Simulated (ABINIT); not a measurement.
# A GW chain in ABINIT: Ca2Pb (Fm-3m), part 2 of 2

Wanted: ground state, empty states, screening and self-energy for Ca2Pb (Fm-3m).

ABINIT 10.8.3; LDA and many-body steps on it, plane waves. Known limits of the many-body steps: not at the basis limit; exchange with frozen shells missing; mesh may overstate the screening; no spin-orbit coupling; coarse k mesh.

So far. Step 2 (Ground state): The gap is indirect, with the least direct gap 0.05 eV higher. Step 3 (Empty states on the mesh, 2×2×2 mesh, 68 bands): On this mesh the gap is 0.672 eV.

**4. Screening, 2×2×2 mesh, 62 bands, screening to 87.1 eV**

The RPA dielectric matrix is built and inverted for each q.

This step: RPA screening on LDA, plane waves, norm-conserving pseudopotentials.

Contents of run.abi:

```
acell 3*1.0 Angstrom
rprim 
  0.000000000000 3.801573480000 3.801573480000
  3.801573480000 0.000000000000 3.801573480000
  3.801573480000 3.801573480000 0.000000000000
ntypat 2
znucl 20 82
natom 3
typat 1 1 2
xred 
  0.750000000000 0.750000000000 0.750000000000
  0.250000000000 0.250000000000 0.250000000000
  0.000000000000 0.000000000000 0.000000000000
pp_dirpath "pseudos"
pseudos "Ca.upf, Pb.upf"
ecut 30
ngkpt 2 2 2
nshiftk 1
shiftk 0 0 0
kptopt 1
chksymbreak 0
istwfk *1
occopt 1
irdwfk 1
optdriver 3
nband 62
ecuteps 3.2
inclvkb 2
awtr 1
symchi 1
indata_prefix "in"
outdata_prefix "out"
tmpdata_prefix "tmp"
```

Launch:

```
$ OMP_NUM_THREADS=1 mpirun -n 4 abinit run.abi > log
```

Numbers of over 12 decimals in the logs are rounded to 6 here.

Output:

```text
.Version 10.8.3 of ABINIT. v10.8.2 released Aug 2026.

 Symmetries : space group Fm -3 m (#225); Bravais cF (face-center cubic)
[... echo of the input left out ...]
== DATASET  1 ==================================================================
-   mpi_nproc: 4, omp_nthreads: 1 (-1 if OMP is not activated)

--- !DatasetInfo
iteration_state: {dtset: 1, }
dimensions: {natom: 3, nkpt: 3, mband: 62, nsppol: 1, nspinor: 1, nspden: 1, mpw: 5817, }
cutoff_energies: {ecut:  30.0, pawecutdg:  -1.0, }
electrons: {nelect:   3.40000000E+01, charge:   0.00000000E+00, occopt:   1.00000000E+00, tsmear:   1.00000000E-02, }

 SCREENING: Calculation of the susceptibility and dielectric matrices

 Based on a program developped by R.W. Godby, V. Olevano, G. Onida, and L. Reining.
 Incorporated in ABINIT by V. Olevano, G.-M. Rignanese, and M. Torrent.
.Using double precision arithmetic ; gwpc =  8

[... cell and pseudopotentials left out ...]
--------------------------------------------------------------------------------

 ==== K-mesh for the wavefunctions ====
 Number of points in the irreducible wedge :     3
[... list of points left out ...]
 Together with 48 symmetry operations and time-reversal symmetry
 yields     8 points in the full Brillouin Zone.

 ==== Q-mesh for the screening function ====
 Number of points in the irreducible wedge :     3
[... list of points left out ...]
 Together with 48 symmetry operations and time-reversal symmetry
 yields     8 points in the full Brillouin Zone.

 setmesh: FFT mesh size selected  =    36x   36x   36
          total number of points  =        46656

 vcoul_init : cutoff-mode = AUXILIARY_FUNCTION
 q-points for optical limit:   1
     1)      0.000010    0.000020    0.000030

- screening: taking advantage of time-reversal symmetry
- Maximum band index for partially occupied states nbvw = 17
- Remaining bands to be divided among processors   nbcw = 45
- Number of bands treated by each node ~11

 Number of electrons calculated from density =   34.0000; Expected =   34.0000
 average of density, n =  0.045852
 r_s =    1.7332
 omega_plasma =   20.6555 [eV]

 calculating chi0 at frequencies [eV] :
  1    0.000000E+00    0.000000E+00
  2    0.000000E+00    2.065555E+01

--------------------------------------------------------------------------------
  q-point number  1        q = ( 0.000000, 0.000000, 0.000000) [r.l.u.]
--------------------------------------------------------------------------------
[... chi0 elements left out ...]
 For q-point:  0.000010 0.000020 0.000030
  dielectric constant =  59.4731
  dielectric constant without local fields =  77.5808

  Average fulfillment of the sum rule on Im[epsilon] for q-point    1 :     45.86  [%]
[... wings left out ...]
  q-point number  2        q = ( 0.500000, 0.000000, 0.000000) [r.l.u.]
--------------------------------------------------------------------------------
[... chi0 elements left out ...]
  Average fulfillment of the sum rule on Im[epsilon] for q-point    2 :     54.15  [%]

 [... 1 further q-points ...]
```

The job ended after 4.8 s (4 MPI ranks of Arm Neoverse V2, shared host; peak memory 0.62 GiB).

Numbers from this step:

| Item | Value |
| --- | --- |
| ε∞ with local fields, on this mesh, along the program's q direction | 59.47 |
| the same without local fields | 77.58 |
| plasma frequency | 20.66 eV |
| plane waves in the screening matrix | 181 |

Local fields lower ε∞ by 23 %. On a Γ-centred mesh this coarse the value itself is usually too large, while a short band sum pulls it down.

**5. Self-energy, 2×2×2 mesh, 62 bands, screening to 87.1 eV**

The self-energy is evaluated for the states that the input lists, and the levels follow from it, in one-shot runs by the linearised quasiparticle equation.

This step: G0W0 on LDA, plane waves, norm-conserving pseudopotentials.

Edit run.abi of step 4 so:

```diff
@@ -24,8 +24,19 @@
 irdwfk 1
-optdriver 3
+optdriver 4
 nband 62
+gwcalctyp 0
+ecutsigx 30
+symsigma 1
+nkptgw 3
+kptgw 
+  0.5000000000 0.0000000000 0.0000000000
+  0.5000000000 0.5000000000 0.0000000000
+  0.0000000000 0.0000000000 0.0000000000
+bdgw 
+  16 20
+  16 19
+  15 20
 ecuteps 3.2
-inclvkb 2
-awtr 1
-symchi 1
+irdscr 1
+ppmodel 1
 indata_prefix "in"
```

Output:

```text
.Version 10.8.3 of ABINIT. v10.8.2 released Aug 2026.

 Symmetries : space group Fm -3 m (#225); Bravais cF (face-center cubic)
[... echo of the input left out ...]
== DATASET  1 ==================================================================
-   mpi_nproc: 4, omp_nthreads: 1 (-1 if OMP is not activated)

--- !DatasetInfo
iteration_state: {dtset: 1, }
dimensions: {natom: 3, nkpt: 3, mband: 62, nsppol: 1, nspinor: 1, nspden: 1, mpw: 5817, }
cutoff_energies: {ecut:  30.0, pawecutdg:  -1.0, }
electrons: {nelect:   3.40000000E+01, charge:   0.00000000E+00, occopt:   1.00000000E+00, tsmear:   1.00000000E-02, }

 SIGMA: Calculation of the GW corrections

 Based on a program developped by R.W. Godby, V. Olevano, G. Onida, and L. Reining.
 Incorporated in ABINIT by V. Olevano, G.-M. Rignanese, and M. Torrent.
.Using double precision arithmetic ; gwpc =  8

[... cell and pseudopotentials left out ...]
--------------------------------------------------------------------------------

 ==== K-mesh for the wavefunctions ====
 Number of points in the irreducible wedge :     3
[... list of points left out ...]
 Together with 48 symmetry operations and time-reversal symmetry
 yields     8 points in the full Brillouin Zone.

 ==== Q-mesh for screening function ====
 Number of points in the irreducible wedge :     3
[... list of points left out ...]
 Together with 48 symmetry operations and time-reversal symmetry
 yields     8 points in the full Brillouin Zone.

 vcoul_init : cutoff-mode = AUXILIARY_FUNCTION
 q-points for optical limit:   1
     1)      0.000010    0.000020    0.000030
 setmesh: FFT mesh size selected  =    50x   50x   50
          total number of points  =       125000

 Number of electrons calculated from density =   34.0000; Expected =   34.0000
 average of density, n =  0.045852
 r_s =    1.7332
 omega_plasma =   20.6555 [eV]

 === KS Band Gaps ===
  >>>> For spin  1
   Minimum direct gap =   0.7222 [eV], located at k-point      :   0.5000  0.5000  0.0000
   Fundamental gap    =   0.6721 [eV], Top of valence bands at :   0.5000  0.0000  0.0000
                                       Bottom of conduction at :   0.5000  0.5000  0.0000
 SIGMA fundamental parameters:
 PLASMON POLE MODEL  1
 number of plane-waves for SigmaX                 5817
 number of plane-waves for SigmaC and W            181
 number of plane-waves for wavefunctions          5817
 number of bands                                    62
 number of independent spin polarizations            1
 number of spinorial components                      1
 number of k-points in IBZ                           3
 number of q-points in IBZ                           3
 number of symmetry operations                      48
 number of k-points in BZ                            8
 number of q-points in BZ                            8
 number of frequencies for dSigma/dE                 9
 frequency step for dSigma/dE [eV]                0.25
 number of omega for Sigma on real axis              0
 max omega for Sigma on real axis  [eV]           0.00
 zcut for avoiding poles [eV]                     0.10

 EPSILON^-1 parameters (SCR file):
 dimension of the eps^-1 matrix on file            181
 dimension of the eps^-1 matrix used               181
 number of plane-waves for wavefunctions          5817
 number of bands                                    62
 number of q-points in IBZ                           3
 number of frequencies                               2
 number of real frequencies                          1
 number of imag frequencies                          1

 matrix elements of self-energy operator (all in [eV])

 Perturbative Calculation

--- !SelfEnergy_ee
iteration_state: {dtset: 1, }
kpoint     : [   0.500,    0.000,    0.000, ]
spin       : 1
KS_gap     :    2.080
QP_gap     :    2.711
Delta_QP_KS:    0.631
data: !SigmaeeData |
     Band     E0 <VxcDFT>   SigX SigC(E0)      Z dSigC/dE  Sig(E)    E-E0       E
       16   3.272 -10.570 -11.729   1.385   0.787  -0.270 -10.393   0.178   3.450
       17   3.272 -10.570 -11.729   1.385   0.787  -0.270 -10.393   0.178   3.450
       18   5.351  -9.165  -4.494  -3.635   0.781  -0.281  -8.357   0.809   6.160
       19   5.525 -10.666  -5.051  -4.030   0.762  -0.312  -9.458   1.209   6.733
       20   5.525 -10.666  -5.051  -4.030   0.762  -0.312  -9.458   1.209   6.733

--- !SelfEnergy_ee
iteration_state: {dtset: 1, }
kpoint     : [   0.500,    0.500,    0.000, ]
spin       : 1
KS_gap     :    0.722
QP_gap     :    1.439
Delta_QP_KS:    0.716
data: !SigmaeeData |
     Band     E0 <VxcDFT>   SigX SigC(E0)      Z dSigC/dE  Sig(E)    E-E0       E
       16   3.222  -9.967 -11.595   1.546   0.789  -0.267 -10.032  -0.065   3.157
       17   3.222  -9.967 -11.595   1.546   0.789  -0.267 -10.032  -0.065   3.157
       18   3.944  -7.924  -3.696  -3.405   0.791  -0.264  -7.273   0.651   4.595
       19   4.752 -10.350  -5.027  -3.840   0.767  -0.304  -9.213   1.137   5.889

--- !SelfEnergy_ee
iteration_state: {dtset: 1, }
kpoint     : [   0.000,    0.000,    0.000, ]
spin       : 1
KS_gap     :    1.100
QP_gap     :    1.457
Delta_QP_KS:    0.357
data: !SigmaeeData |
     Band     E0 <VxcDFT>   SigX SigC(E0)      Z dSigC/dE  Sig(E)    E-E0       E
       15   3.056 -10.529 -11.430   1.252   0.790  -0.266 -10.252   0.277   3.333
       16   3.056 -10.529 -11.430   1.252   0.790  -0.266 -10.252   0.277   3.333
       17   3.056 -10.529 -11.430   1.252   0.790  -0.266 -10.252   0.277   3.333
       18   4.156  -8.714  -4.718  -3.204   0.801  -0.248  -8.080   0.634   4.790
       19   5.088 -11.732  -5.682  -4.105   0.759  -0.317 -10.255   1.477   6.565
       20   5.088 -11.732  -5.682  -4.105   0.759  -0.317 -10.255   1.477   6.565

 New Fermi energy :        1.478238E-01 Ha ,    4.022490E+00 eV

 === QP Band Gaps ===
  >>>> For spin  1
   Minimum direct gap =   1.4385 [eV], located at k-point      :   0.5000  0.5000  0.0000
   Fundamental gap    =   1.1456 [eV], Top of valence bands at :   0.5000  0.0000  0.0000
                                       Bottom of conduction at :   0.5000  0.5000  0.0000

== END DATASET(S) ==============================================================
================================================================================

 -outvars: echo values of variables after computation  --------
           etotal      0.0000000000E+00
            nband          62
             nkpt           3
          spgroup         225
 [... the other variables as echoed above ...]

 Calculation completed.
```

Run time: 4.4 s. Hardware: 4 MPI ranks; peak memory 0.82 GiB.

Numbers from this step:

```
G0W0 gap on the points computed              : 1.145 eV
starting gap on the mesh                     : 0.6721 eV
k of the valence top                         : 0.5, 0, 0
k of the conduction bottom                   : 0.5, 0.5, 0
Z at the valence top                         : 0.787
Z at the conduction bottom                   : 0.791
least direct G0W0 gap on the computed points : 1.438 eV
```

The gap on the mesh goes from 0.67 eV to 1.14 eV, a correction of +0.47 eV.

Limits: finite bands, cutoff and mesh; model gap, bands may invert with spin-orbit coupling; exchange with frozen shells missing; no spin-orbit coupling; coarse k mesh. v1 is the top filled band, c1 the lowest empty one. The levels before and after the correction (eV, zero at the valence-band top of each column):

```
           conduction bottom  valence top
Kohn-Sham               0.67         0.00
     G0W0               1.15         0.00
```

```
                       level  energy (eV)
Kohn-Sham    (0.5 0 0) v2-v1        0.000
Kohn-Sham       (0.5 0 0) c1        2.079
Kohn-Sham    (0.5 0 0) c2-c3        2.253
Kohn-Sham  (0.5 0.5 0) v2-v1       -0.050
Kohn-Sham     (0.5 0.5 0) c1        0.672
Kohn-Sham     (0.5 0.5 0) c2        1.481
     G0W0    (0.5 0 0) v2-v1        0.000
     G0W0       (0.5 0 0) c1        2.710
     G0W0    (0.5 0 0) c2-c3        3.283
     G0W0  (0.5 0.5 0) v2-v1       -0.293
     G0W0     (0.5 0.5 0) c1        1.145
     G0W0     (0.5 0.5 0) c2        2.439
```

**6. Where the time went**

Times are wall times on 4 MPI ranks of Arm Neoverse V2, shared host, good to a factor of about two.

```
                    step   time  share  memory (GiB)
            ground state   27 s   57 %          0.41
empty states on the mesh   11 s   24 %          0.32
               screening  4.8 s   10 %          0.62
             self-energy  4.4 s    9 %          0.82
```

**7. Results**

| Item | Value |
| --- | --- |
| LDA gap | 0.67 eV, indirect |
| G0W0 gap on the mesh | 1.14 eV |
| GW settings | 2×2×2 mesh, 62 bands, screening to 87.1 eV, Godby-Needs plasmon pole |
| known limits | not at the basis limit; exchange with frozen shells missing; mesh may overstate the screening; no spin-orbit coupling; coarse k mesh |

**Reading.** G0W0 moves the gap on the mesh from 0.67 eV to 1.14 eV (+0.47 eV), with Z of 0.79 and 0.79 at the edges. Local fields lower the RPA ε∞ on this mesh from 77.58 to 59.47; a Γ-centred mesh this coarse tends to raise both, most where the direct gap is narrow, while a short band sum lowers them. The dearest step here is «ground state». Bands and cutoff are finite, so the gap is not at the basis limit. The miss can reach some tenths of an eV and take either sign; the mesh is an error of its own. The 2×2×2 mesh is coarse for this cell, which bears on the long-range parts of exchange and screening. Where an edge is built on 6p states of lead, bismuth or thallium, scalar-relativistic gaps usually stand too wide, by a few tenths to over one eV. The norm-conserving file of at least one element keeps a d shell over frozen s and p shells of the same row. Exchange with those shells is missing from the self-energy, an error of 0.3 to 0.9 eV in cases checked, whose sign depends on which edge lies on those atoms. The RPA ε∞ on this mesh reaches over 25; with a narrow direct gap a coarse mesh can overstate it, and the correction is then too small. The many-body steps are scalar-relativistic: spin-orbit coupling is not in them.

[Paths, hosts, dates, memory and timing lines, banners, echoed tables and standing remarks are left out of the program output.]

[Logs are printed without paths, hosts, clocks, repeated set-up lines and the standing remarks that a program may print on its own settings, such as how far it seeks lower states.]

[Runs of the session that timed out or met a known fault of the program may be left out.]

[Hosts, paths, dates, database ids (printed as entryN), source tags and the programs' standing remarks are cut or masked in the printed files.]

[G0W0 gaps are taken among the corrected bands and points alone; a level outside them can change the order at an edge.]

[Where the unnamed code stands beside ABINIT at settings called matched, ABINIT's density can come from a denser mesh and the files from another edition; pairs whose starting gaps differed by over 0.03 eV were left out, so agreement reads better than it is.]
